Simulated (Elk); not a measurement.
# CmPd3: forms of DFT+U

One order of CmPd3 is run under several DFT+U schemes. What changes?

Calculated with Elk 11.2.3 (patched build); LDA (von Barth-Hedin); all-electron APW+lo, Dirac cores, scalar-relativistic bands with second-variational spin-orbit coupling.

Most raw output is cut from this account.

## 1. The structure

It takes space group Pm-3m (No. 221, cubic). The conventional cell has a = 4.147 Å, b = 4.147 Å, c = 4.147 Å, α = 90.00°, β = 90.00°, γ = 90.00°. Nearest to Cm lie 12 Pd at 2.93 Å. Pd has 4 Cm at 2.93 Å and 8 Pd at 2.93 Å nearest. Farther neighbours are not listed.

Structure file:

```cif
data_structure
_symmetry_space_group_name_H-M 'P 1'
_symmetry_Int_Tables_number 1
_cell_length_a 4.1470
_cell_length_b 4.1470
_cell_length_c 4.1470
_cell_angle_alpha 90.000
_cell_angle_beta 90.000
_cell_angle_gamma 90.000
_cell_volume 71.32
loop_
_atom_site_label
_atom_site_type_symbol
_atom_site_fract_x
_atom_site_fract_y
_atom_site_fract_z
_atom_site_occupancy
Cm1 Cm 0.00000 0.00000 0.00000 1
Pd2 Pd 0.00000 0.50000 0.50000 1
Pd3 Pd 0.50000 0.00000 0.50000 1
Pd4 Pd 0.50000 0.50000 0.00000 1
```

The settings of this session are not all sound (see the inputs), so it shows what such settings give, not the properties of the crystal.

## 2. No U

The run without a Hubbard term is the reference.

The last three numbers of an atom's line are a seed field in its sphere. It points against the wanted moment and shrinks by the factor reducebf each loop.

Input file elk.in:

```
tasks
  0
  15

xctype
  5

rgkmax
  7.0

nempty
  10

swidth
  0.001

reducebf
  0.7

epsengy
  1e-05

maxscl
  150

lmaxi
  3

spincore
  .true.

spinorb
  .true.

cmagz
  .true.

spinpol
  .true.

sppath
  './'

avec
  7.83669423882 0.00000000000 0.00000000000
  0.00000000000 7.83669423882 0.00000000000
  0.00000000000 0.00000000000 7.83669423882

atoms
  2
  'Cm.in'
  1
  0.0000000000 0.0000000000 0.0000000000   0.000000 0.000000 -0.750000
  'Pd.in'
  3
  0.0000000000 0.5000000000 0.5000000000   0.000000 0.000000 0.000000
  0.5000000000 0.0000000000 0.5000000000   0.000000 0.000000 0.000000
  0.5000000000 0.5000000000 0.0000000000   0.000000 0.000000 0.000000

ngridk
  6 6 6
```

Started as:

```console
$ OMP_NUM_THREADS=4 elk
```

Run time: 3.8 min. Hardware: 4 threads of Arm Neoverse V1, shared host; peak memory 0.44 GiB.

Spin moment in the muffin-tin sphere by atom:

| atom | spin moment in the muffin-tin sphere (μB) |
| --- | --- |
| Cm1 | 6.29 |
| Pd2 | 0.03 |
| Pd3 | 0.03 |
| Pd4 | 0.04 |

Read from the output:

```
density of states at the Fermi level : 3.844 states/eV/cell
moment between the spheres           : 0.06420 μB
magnetization                        : 6.462 μB
final state                          : ferromagnetic
```

After 26 cycles the largest moment stands at 6.29 μB.

Orbital moment <L> in the sphere by atom:

| atom | x (μB) | y (μB) | z (μB) | size |
| --- | --- | --- | --- | --- |
| Cm1 | 0.000 | 0.000 | 0.218 | 0.218 |
| Pd2 | 0.000 | 0.000 | 0.007 | 0.007 |
| Pd3 | 0.000 | 0.000 | 0.007 | 0.007 |
| Pd4 | 0.000 | 0.000 | 0.011 | 0.011 |

## 3. U = 4.00 eV, J = 0.50 eV on Cm f (fully localised)

Fully localised double counting pushes orbitals towards full or empty, which suits localised shells.

Edit elk.in of step 2 so:

```diff
@@ -3,2 +3,4 @@
   15
+  33
+  73
 
@@ -40,2 +42,5 @@
 
+tmwrite
+  .true.
+
 sppath
@@ -61 +66,12 @@
   6 6 6
+
+dft+u
+  1 1
+  1 3 0.146997 0.018375
+
+plot3d
+  0 0 0
+  1 0 0
+  0 1 0
+  0 0 1
+  21 21 21
```

Started as:

```console
$ OMP_NUM_THREADS=4 elk
```

The job ended after 16 min (4 threads; peak memory 0.45 GiB; 59 min of CPU time).

Spin moment in the muffin-tin sphere by atom:

| atom | spin moment in the muffin-tin sphere (μB) |
| --- | --- |
| Cm1 | -5.98 |
| Pd2 | -0.04 |
| Pd3 | -0.04 |
| Pd4 | -0.04 |

This step gave:

```
density of states at the Fermi level : 4.494 states/eV/cell
moment between the spheres           : -0.1551 μB
magnetization                        : -6.259 μB
final state                          : ferromagnetic
```

The seeded moments ended reversed as a whole, which leaves the pattern as it was.

The largest spin moment is -0.31 μB from that of the first run.

Orbital moment <L> in the sphere by atom:

| atom | x (μB) | y (μB) | z (μB) | size |
| --- | --- | --- | --- | --- |
| Cm1 | 0.000 | 0.000 | -0.466 | 0.466 |
| Pd2 | 0.000 | 0.000 | -0.002 | 0.002 |
| Pd3 | 0.000 | 0.000 | -0.002 | 0.002 |
| Pd4 | 0.000 | 0.000 | 0.001 | 0.001 |

FDU.OUT:

```text

   1   3 : species, l
  0.1469970000     : F^(0)
  0.2190218280     : F^(2)
  0.1463390288     : F^(4)
  0.1082670863     : F^(6)
  0.1469970000     : U
  0.1837500000E-01 : J
```

In eV, for the first corrected species: U = 4.00, J = 0.50.

Tensor moments of the density matrix of the first corrected atom (TENSMOM.OUT, the program's normalisation), largest first:

| k | p | r | magnitude | energy (Ha) |
| --- | --- | --- | --- | --- |
| 0 | 0 | 0 | 7.073 | -0.00237 |
| 0 | 1 | 1 | 5.799 | -0.154 |
| 1 | 1 | 0 | 2.912 | -0.0534 |
| 1 | 1 | 2 | 1.694 | -0.0181 |
| 2 | 1 | 3 | 0.6278 | -0.00229 |
| 1 | 0 | 1 | 0.2372 | -3.5e-4 |
| 2 | 1 | 1 | 0.2361 | -3.2e-4 |
| 3 | 1 | 4 | 0.1961 | -1.8e-4 |
| 2 | 0 | 2 | 0.1463 | 6.4e-7 |
| 4 | 1 | 5 | 0.08122 | -3.1e-5 |

Here k is the rank of the orbital part, p = 1 marks spin, 000 is the shell's charge, 011 its spin, 101 its orbital moment and 110 the spin–orbit term.

## 4. U = 4.00 eV on Cm f (around mean field), Slater integrals from a Yukawa potential

The Slater integrals follow from a Yukawa potential fitted to the U, with around-mean-field double counting.

Edit elk.in of step 3 so:

```diff
@@ -3,4 +3,2 @@
   15
-  33
-  73
 
@@ -68,10 +66,3 @@
 dft+u
-  1 1
-  1 3 0.146997 0.018375
-
-plot3d
-  0 0 0
-  1 0 0
-  0 1 0
-  0 0 1
-  21 21 21
+  2 5
+  1 3 0.146997
```

Started as:

```console
$ OMP_NUM_THREADS=4 elk
```

It took 13 min on 4 threads; peak memory 0.44 GiB; 48 min of CPU time.

Read from the output:

```
density of states at the Fermi level : 4.727 states/eV/cell
moment between the spheres           : 0 μB
magnetization                        : 0.5643 μB
final state                          : ferromagnetic
largest moment                       : 0.5932 μB
```

The largest spin moment is -5.70 μB from that of the first run.

FDU.OUT:

```text

   1   3 : species, l
  0.1469970000     : F^(0)
  0.2635413760     : F^(2)
  0.2125497493     : F^(4)
  0.1667107695     : F^(6)
  0.1469970000     : U
  0.2463057141E-01 : J
   1.639480342     : screening length λ
```

In eV, for the first corrected species: U = 4.00, J = 0.67.

## 5. U = 6.00 eV, J = 0.50 eV on Cm f (fully localised)

The same form with other values shows how far the result hangs on them.

Edit elk.in of step 4 so:

```diff
@@ -66,3 +66,3 @@
 dft+u
-  2 5
-  1 3 0.146997
+  1 1
+  1 3 0.220496 0.018375
```

Started as:

```console
$ OMP_NUM_THREADS=4 elk
```

The job ended after 8.9 min (4 threads; peak memory 0.44 GiB).

Numbers from this step:

```yaml
density_of_states_at_the_fermi_level: 3.605 states/eV/cell
moment_between_the_spheres: 0.1784 μB
magnetization: 6.342 μB
final_state: ferromagnetic
largest_moment: 6.058 μB
```

The largest spin moment is -0.23 μB from that of the first run.

## 6. U = 2.00 eV, J = 0.50 eV on Cm f (around mean field)

Around-mean-field double counting counts from equal filling of a spin's orbitals, which suits more itinerant shells.

Edit elk.in of step 5 so:

```diff
@@ -66,3 +66,3 @@
 dft+u
-  1 1
-  1 3 0.220496 0.018375
+  2 1
+  1 3 0.073499 0.018375
```

Started as:

```console
$ OMP_NUM_THREADS=4 elk
```

It took 31 min on 4 threads; peak memory 0.45 GiB.

The run stopped without converging, so none of its numbers is a property of the system.

More loops from the saved state are the next try.

After 150 loops the RMS change of the potential stands at 3e-05 Ha, and it does not fall steadily.

## 7. The forms together

| Hubbard term | state | largest spin moment (μB) | its orbital moment (μB) | CPU time |
| --- | --- | --- | --- | --- |
| none | ferromagnetic | 6.292 | 0.218 | 15 min |
| U = 4.00 eV, J = 0.50 eV on Cm f (fully localised) | ferromagnetic | 5.984 | 0.466 | 59 min |
| U = 4.00 eV on Cm f (around mean field), Slater integrals from a Yukawa potential | ferromagnetic | 0.593 | 2.997 | 48 min |
| U = 6.00 eV, J = 0.50 eV on Cm f (fully localised) | ferromagnetic | 6.058 | 0.453 | 34 min |

## 8. Summary of results

```
range of the spin moment    : 0.593 to 6.29 μB
range of the orbital moment : 0.22 to 3.0 μB
```

Over the forms that converged the largest spin moment runs from 0.593 to 6.29 μB. 1 did not converge and is missing. Against no U, U = 4.00 eV, J = 0.50 eV on Cm f in the fully localised form lowers the moment by 0.31 μB. It enlarges the orbital moment by a factor of 2.1. Total energies under different Hubbard terms can't be compared. Open f shells have many stationary orbital fillings, so the state need not be the lowest.

[Logs and program files are shortened in this print: banners, set-up blocks, solver, clock and traceback lines can be left out without a mark of their own.]

[Logs are printed without paths, hosts, clocks, repeated set-up lines and the standing remarks that a program may print on its own settings, such as how far it seeks lower states.]

[Hosts, paths, dates, database ids (printed as entryN), source tags and the programs' standing remarks are cut or masked in the printed files.]

[Where a cell is said to come from a database of computed structures, the database is the Materials Project.]
